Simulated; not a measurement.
# Be (Im-3m, 1 atom in the cell): phonons up a ladder of methods, part 2 of 3

Which level is worth its cost for the vibrations of Be (Im-3m, 1 atom in the cell)?

DFT PBEsol, scalar-relativistic, plane waves, PAW (the session's first sound run).

So far, highest frequency on the path or at a solved wavevector (cm⁻¹): step 4 (phonons at this level, cutoff 420 eV, level PBEsol, PAW) 678.

This is not the structure that Be takes at ambient pressure and room temperature (hexagonal, No. 194); it is a model or a phase of other conditions.

## (5) Relaxation at the next level, cutoff 420 eV, level LDA, PAW

LDA is the simplest rung. It overbinds, so a smaller cell is to be expected. The cell is relaxed at this level first, starting from the base cell; the level goes from PBEsol, PAW to LDA, PAW.

This step: DFT LDA, scalar-relativistic, plane waves, PAW.

input.yaml reads:

```yaml
crystal:
  lattice:
    - [-1.2463463771, 1.2463463771, 1.2463463771]
    - [1.2463463771, -1.2463463771, 1.2463463771]
    - [1.2463463771, 1.2463463771, -1.2463463771]
  atoms:
    - { symbol: Be, position: [0.0, 0.0, 0.0] }
kpoints:
  mp_grid: { grid: [20, 20, 20] }
hamiltonian:
  xc: lda
scf:
  occupations: { method: methfessel_paxton, width: 0.15 }
output:
  forces: true
  stress: true
  eigenvalues: true
relax:
  adjacent_minimum: "off"
  f_tol: 0.001
  max_steps: 60
  cell: { stress_tol: 0.01 }
```

The run is started by

```bash
$ dft run input.yaml --threads 4 --pin off --max-ram 7168MiB --backend cpu --events-out ev --progress --plain --runs-dir out
```

Numbers of over 12 decimals in the logs are rounded to 6 here.

The log of the run:

```text
[...]
Crystal: 1 atoms, lattice volume = 7.744 Å³
Basis set: ecut = 420 eV, 141 PW (Γ)
Bands: 5, of which v1, the nominal top of the filled ones, is band 1 counted from 1 (0 counted from 0)
Symmetry: 48 space group operations
[...]
k-points: 256 of 8000
[...]
-0.000000      -0.000000      -0.009998
  P = ⅓ Tr σ = -0.0100 GPa (-0.100 kbar)
--- Band table (eV; the first three rows and the last of 256) ---
[...]
--- Relaxed structure (4 steps of the walk, 4 accepted, 1 SCFs on fresh bases) ---
[...]
cell:  # Å, volume = 7.4579 Å³
    - [-1.230793, 1.230793, 1.230793]
    - [1.230793, -1.230793, 1.230793]
    - [1.230793, 1.230793, -1.230793]
  atoms:
    - { symbol: Be, position: [0.0, 0.0, 0.0] }
[key lines of the parts left out:]
SCF converged after 3 iterations
Free energy (F): -88.139360 eV
Fermi energy:    9.350919 eV
```

Wall time 2 s (4 threads of AMD EPYC 9R14 (Zen 4), shared host); peak memory 0.33 GiB; 4.3 s of CPU time.

The steps of the relaxation:

```
step  energy less that of the first step (eV)  largest force component (eV/Å)  pressure (GPa)  volume (Å³)
   1                                   0.0000                          0.0000           -4.71         7.74
   2                                  -0.0033                          0.0000           -2.34         7.59
   3                                  -0.0044                          0.0000            0.11         7.45
   4                                  -0.0044                          0.0000            0.00         7.46
  5*                                  -0.0043                          0.0000           -0.01         7.46
```

Relaxation steps marked * repeat the geometry before them on a plane-wave basis chosen anew for their cell, so energy and pressure can jump there.

```
conventional cell, symmetrised  before  after  change
                         a (Å)   2.493  2.462  -1.2 %
                         b (Å)   2.493  2.462  -1.2 %
                         c (Å)   2.493  2.462  -1.2 %
              volume (Å³/atom)    7.74   7.46  -3.7 %
```

The relaxed structure:

```xyz
1
Lattice="-1.2308 1.2308 1.2308 1.2308 -1.2308 1.2308 1.2308 1.2308 -1.2308" Properties=species:S:1:pos:R:3 pbc="T T T"
Be    0.0000    0.0000    0.0000
```

Numbers from this step:

| Item | Value |
| --- | --- |
| pressure | -0.009998 GPa |
| volume per atom | 7.458 Å³ |

The volume is 7.46 Å³/atom, -3.7 % against the base level.

The cell shrank by 3.7 % in volume.

## (6) Phonons at this level, cutoff 420 eV, level LDA, PAW

Phonons at this level's own cell.

input.yaml reads:

```yaml
crystal:
  lattice:
    - [-1.2307927531, 1.2307927531, 1.2307927531]
    - [1.2307927531, -1.2307927531, 1.2307927531]
    - [1.2307927531, 1.2307927531, -1.2307927531]
  atoms:
    - { symbol: Be, position: [0.0, 0.0, 0.0] }
kpoints:
  mp_grid: { grid: [20, 20, 20] }
hamiltonian:
  xc: lda
scf:
  occupations: { method: methfessel_paxton, width: 0.15 }
output:
  eigenvalues: true
phonons:
  method: dfpt
  qmesh: [4, 4, 4]
  temperatures: { t_max: 1000, t_step: 50 }
  qpath:
    path:
      - [[0.0, 0.0, 0.0], [0.5, -0.5, 0.5], [0.0, 0.0, 0.5], [0.0, 0.0, 0.0], [0.25, 0.25, 0.25], [0.5, -0.5, 0.5]]
      - [[0.25, 0.25, 0.25], [0.0, 0.0, 0.5]]
    npoints: 10
```

The log of the run:

```text
[...]
Crystal: 1 atoms, lattice volume = 7.458 Å³
Basis set: ecut = 420 eV, 141 PW (Γ), exchange–correlation on 30×30×30 points (8 copies of the dense FFT grid, shifted against one another)
Bands: 5, of which v1, the nominal top of the filled ones, is band 1 counted from 1 (0 counted from 0)
Symmetry: 48 space group operations
k-points: 256 of 8000
[...]
E sigma→0 (E₀):  -88.139285 eV
Entropy (-TS):   -0.000307 eV (-0.307 meV/atom)
Fermi energy:    9.350920 eV
[...]
--- Band table (eV; the first three rows and the last of 256) ---
[...]
ASR residual: 4.640e-5 → 0.000e0 eV/Å²; symmetrization residual: 4.827e-16 eV/Å²
  ASR residual per site (eV/Å²): 4.64e-5
  Γ frequencies (cm⁻¹): 0.00 0.00 0.00
--- Phonons (arbitrary-q DFPT): 8 irreducible q on the 4×4×4 mesh ---
[...]
interpolated dispersion: 62 rows × 3 modes
[...]
[key lines of the parts left out:]
SCF converged after 5 iterations
Free energy (F): -88.139361 eV
```

It took 31 s on 4 threads; peak memory 1 GiB.

Interpolated from a 4×4×4 q mesh, rough between the solved points. Phonon branches along the path, in cm⁻¹:

```
    point  branch 1  branch 2  branch 3
        Γ         0         0         0
  halfway       505       521       521
        H       687       687       687
  halfway       532       652       696
        N       -93       621       690
  halfway        98       452       507
        Γ         0         0         0
  halfway       281       281       650
        P       451       451       451
  halfway       536       635       635
        H       687       687       687
jump to P       451       451       451
  halfway       228       554       620
        N       -93       621       690
```

The phonon branches as a text plot (rows in cm⁻¹):

```
    680 |         *************             **         ****    **
    647 |        *     ****    *           *         ** *     *
    614 |                  **** *             *     *  *       **
    581 |       *       *      *          *        *  *      **
    548 |                *      *              *     *      *
    515 |     **                 *                *         **
    482 |                                        *  *      *
    450 |    *            *      *       *      *          *
    417 |    *                    *            *   *       *
    384 |   *                     *           *  **
    351 |                          *         *
    318 |   *                           *   *               *
    285 |                          *       *                 *
    252 |  *                              *
    219 |  *               *        *    *
    187 |                           *                         *
    154 | *                            **
    121 | *                       *  *
     88 |                   *    * *** *
     55 |                            *                         *
     22 |                       *
    -11 |*                            *
    -43 |
    -76 |                    ***                                *
         Γ           H       N        Γ         P        H|P    N
```

The highest frequency on the path or at a solved wavevector is 696.0 cm⁻¹, +17.8 cm⁻¹ against the base run, at a volume -3.7 % from the base. Acoustic zeros apart, the lowest mode solved is imaginary, 92.7i cm⁻¹, so the energy falls along it.

## (7) Relaxation at the next level, cutoff 1197.3 eV, level PBEsol, PseudoDojo NC

Norm-conserving potentials of the PseudoDojo family are used (some regenerated from its inputs), which need a higher cutoff. With all else kept, this tests the treatment of the core. The cell is relaxed at this level first, starting from the base cell; the level goes from PBEsol, PAW to PBEsol, PseudoDojo NC, with a cutoff of 1197 eV.

This step: DFT PBEsol, scalar-relativistic, plane waves, PseudoDojo norm-conserving pseudopotentials.

input.yaml reads:

```yaml
crystal:
  lattice:
    - [-1.2463463771, 1.2463463771, 1.2463463771]
    - [1.2463463771, -1.2463463771, 1.2463463771]
    - [1.2463463771, 1.2463463771, -1.2463463771]
  atoms:
    - { symbol: Be, position: [0.0, 0.0, 0.0] }
kpoints:
  mp_grid: { grid: [20, 20, 20] }
hamiltonian:
  xc: pbesol
  pseudopotentials: { kind: nc, accuracy: standard }
scf:
  occupations: { method: methfessel_paxton, width: 0.15 }
output:
  forces: true
  stress: true
  eigenvalues: true
relax:
  adjacent_minimum: "off"
  f_tol: 0.001
  max_steps: 60
  cell: { stress_tol: 0.01 }
```

The log of the run:

```text
[...]
Crystal: 1 atoms, lattice volume = 7.744 Å³
Basis set: ecut = 1197.300995 eV, 683 PW (Γ), exchange–correlation on 50×50×50 points (8 copies of the dense FFT grid, shifted against one another)
Bands: 6, of which v1, the nominal top of the filled ones, is band 2 counted from 1 (1 counted from 0)
Symmetry: 48 space group operations
[...]
k-points: 256 of 8000
[...]
0.000000      -0.000000       0.008850
  P = ⅓ Tr σ = 0.0088 GPa (0.088 kbar)
--- Band table (eV; the first three rows and the last of 256) ---
[...]
--- Relaxed structure (3 steps of the walk, 3 accepted, 1 SCFs on fresh bases) ---
[...]
cell:  # Å, volume = 7.7873 Å³
    - [-1.248653, 1.248653, 1.248653]
    - [1.248653, -1.248653, 1.248653]
    - [1.248653, 1.248653, -1.248653]
  atoms:
    - { symbol: Be, position: [0.0, 0.0, 0.0] }
[key lines of the parts left out:]
SCF converged after 4 iterations
Free energy (F): -377.675501 eV
Fermi energy:    9.775371 eV
```

Wall time 3.1 s (4 threads); peak memory 0.38 GiB; 8.1 s of CPU time.

The steps of the relaxation:

```
step  energy less that of the first step (eV)  largest force component (eV/Å)  pressure (GPa)  volume (Å³)
   1                                   0.0000                          0.0000            0.71         7.74
   2                                  -0.0001                          0.0000            0.33         7.77
   3                                  -0.0001                          0.0000            0.00         7.79
  4*                                  -0.0001                          0.0000            0.01         7.79
```

Relaxation steps marked * repeat the geometry before them on a plane-wave basis chosen anew for their cell, so energy and pressure can jump there.

```
conventional cell, symmetrised  before  after  change
                         a (Å)   2.493  2.497  +0.2 %
                         b (Å)   2.493  2.497  +0.2 %
                         c (Å)   2.493  2.497  +0.2 %
              volume (Å³/atom)    7.74   7.79  +0.6 %
```

The relaxed structure:

```xyz
1
Lattice="-1.2487 1.2487 1.2487 1.2487 -1.2487 1.2487 1.2487 1.2487 -1.2487" Properties=species:S:1:pos:R:3 pbc="T T T"
Be    0.0000    0.0000    0.0000
```

The volume is 7.79 Å³/atom, +0.6 % against the base level.

The cell grew by 0.6 % in volume.

## (8) Phonons at this level, cutoff 1197.3 eV, level PBEsol, PseudoDojo NC

Phonons at this level's own cell.

input.yaml, the sections that differ from step 7:

```yaml
crystal:
  lattice:
    - [-1.2486528051, 1.2486528051, 1.2486528051]
    - [1.2486528051, -1.2486528051, 1.2486528051]
    - [1.2486528051, 1.2486528051, -1.2486528051]
  atoms:
    - { symbol: Be, position: [0.0, 0.0, 0.0] }
output:
  eigenvalues: true
phonons:
  method: dfpt
  qmesh: [4, 4, 4]
  temperatures: { t_max: 1000, t_step: 50 }
  qpath:
    path:
      - [[0.0, 0.0, 0.0], [0.5, -0.5, 0.5], [0.0, 0.0, 0.5], [0.0, 0.0, 0.0], [0.25, 0.25, 0.25], [0.5, -0.5, 0.5]]
      - [[0.25, 0.25, 0.25], [0.0, 0.0, 0.5]]
    npoints: 10
# kpoints, hamiltonian, scf: as in step 7
# relax: removed
```

The log of the run:

```text
[...]
Crystal: 1 atoms, lattice volume = 7.787 Å³
Basis set: ecut = 1197.300995 eV, 683 PW (Γ), exchange–correlation on 50×50×50 points (8 copies of the dense FFT grid, shifted against one another)
Bands: 6, of which v1, the nominal top of the filled ones, is band 2 counted from 1 (1 counted from 0)
Symmetry: 48 space group operations
k-points: 256 of 8000
[...]
E sigma→0 (E₀):  -377.675435 eV
Entropy (-TS):   -0.000262 eV (-0.262 meV/atom)
Fermi energy:    9.775370 eV
[...]
--- Band table (eV; the first three rows and the last of 256) ---
[...]
ASR residual: 2.375e-4 → 0.000e0 eV/Å²; symmetrization residual: 8.132e-20 eV/Å²
  ASR residual per site (eV/Å²): 2.37e-4
  Γ frequencies (cm⁻¹): 0.00 0.00 0.00
--- Phonons (arbitrary-q DFPT): 8 irreducible q on the 4×4×4 mesh ---
[...]
interpolated dispersion: 62 rows × 3 modes
[...]
[key lines of the parts left out:]
SCF converged after 5 iterations
Free energy (F): -377.675501 eV
```

Run time: 69 s. Hardware: 4 threads; peak memory 3.3 GiB; 3 min of CPU time.

The highest frequency on the path or at a solved wavevector is 677.1 cm⁻¹, -1.1 cm⁻¹ against the base run, at a volume +0.6 % from the base. Acoustic zeros apart, the lowest mode solved is imaginary, 105.8i cm⁻¹, so the energy falls along it.

## (9) Relaxation at the next level, cutoff 1197.3 eV, level LDA, NC

LDA is the simplest rung. It overbinds, so a smaller cell is to be expected. Norm-conserving potentials are used, which need a higher cutoff. The cell is relaxed at this level first, starting from the base cell; the level goes from PBEsol, PAW to LDA, NC, with a cutoff of 1197 eV. More than one thing changes, so a shift can't be laid on one alone.

This step: DFT LDA, scalar-relativistic, plane waves, norm-conserving pseudopotentials.

input.yaml reads:

```yaml
crystal:
  lattice:
    - [-1.2463463771, 1.2463463771, 1.2463463771]
    - [1.2463463771, -1.2463463771, 1.2463463771]
    - [1.2463463771, 1.2463463771, -1.2463463771]
  atoms:
    - { symbol: Be, position: [0.0, 0.0, 0.0] }
kpoints:
  mp_grid: { grid: [20, 20, 20] }
hamiltonian:
  xc: lda
  pseudopotentials: { kind: nc }
scf:
  occupations: { method: methfessel_paxton, width: 0.15 }
output:
  forces: true
  stress: true
  eigenvalues: true
relax:
  adjacent_minimum: "off"
  f_tol: 0.001
  max_steps: 60
  cell: { stress_tol: 0.01 }
```

The log of the run:

```text
[...]
Crystal: 1 atoms, lattice volume = 7.744 Å³
Basis set: ecut = 1197.300995 eV, 683 PW (Γ)
Bands: 6, of which v1, the nominal top of the filled ones, is band 2 counted from 1 (1 counted from 0)
Symmetry: 48 space group operations
[...]
k-points: 256 of 8000
[...]
0.000000      -0.000000      -0.000134
  P = ⅓ Tr σ = -0.0001 GPa (-0.001 kbar)
--- Band table (eV; the first three rows and the last of 256) ---
[...]
--- Relaxed structure (5 steps of the walk, 5 accepted, 2 SCFs on fresh bases) ---
[...]
cell:  # Å, volume = 7.4722 Å³
    - [-1.231581, 1.231581, 1.231581]
    - [1.231581, -1.231581, 1.231581]
    - [1.231581, 1.231581, -1.231581]
  atoms:
    - { symbol: Be, position: [0.0, 0.0, 0.0] }
[key lines of the parts left out:]
SCF converged after 3 iterations
Free energy (F): -376.237952 eV
Fermi energy:    10.023112 eV
```

Wall time 5 s (4 threads); peak memory 0.38 GiB; 13 s of CPU time.

Step by step:

```
step  energy less that of the first step (eV)  largest force component (eV/Å)  pressure (GPa)  volume (Å³)
   1                                   0.0000                          0.0000           -4.48         7.74
   2                                  -0.0030                          0.0000           -2.20         7.60
   3                                  -0.0040                          0.0000            0.09         7.47
   4                                  -0.0040                          0.0000            0.00         7.47
  5*                                  -0.0039                          0.0000           -0.03         7.47
   6                                  -0.0039                          0.0000            0.00         7.47
  7*                                  -0.0039                          0.0000            0.00         7.47
```

Relaxation steps marked * repeat the geometry before them on a plane-wave basis chosen anew for their cell, so energy and pressure can jump there.

```
conventional cell, symmetrised  before  after  change
                         a (Å)   2.493  2.463  -1.2 %
                         b (Å)   2.493  2.463  -1.2 %
                         c (Å)   2.493  2.463  -1.2 %
              volume (Å³/atom)    7.74   7.47  -3.5 %
```

The relaxed structure:

```cif
data_structure
_symmetry_space_group_name_H-M 'P 1'
_symmetry_Int_Tables_number 1
_cell_length_a 2.1332
_cell_length_b 2.1332
_cell_length_c 2.1332
_cell_angle_alpha 109.471
_cell_angle_beta 109.471
_cell_angle_gamma 109.471
_cell_volume 7.47
loop_
_atom_site_label
_atom_site_type_symbol
_atom_site_fract_x
_atom_site_fract_y
_atom_site_fract_z
_atom_site_occupancy
Be1 Be 0.00000 0.00000 0.00000 1
```

The volume is 7.47 Å³/atom, -3.5 % against the base level.

The cell shrank by 3.5 % in volume.

[end of part 2 of 3]

[Logs are printed without paths, hosts, clocks, repeated set-up lines and the standing remarks that a program may print on its own settings, such as how far it seeks lower states.]

[Hosts, paths, dates, database ids (printed as entryN), source tags and the programs' standing remarks are cut or masked in the printed files.]
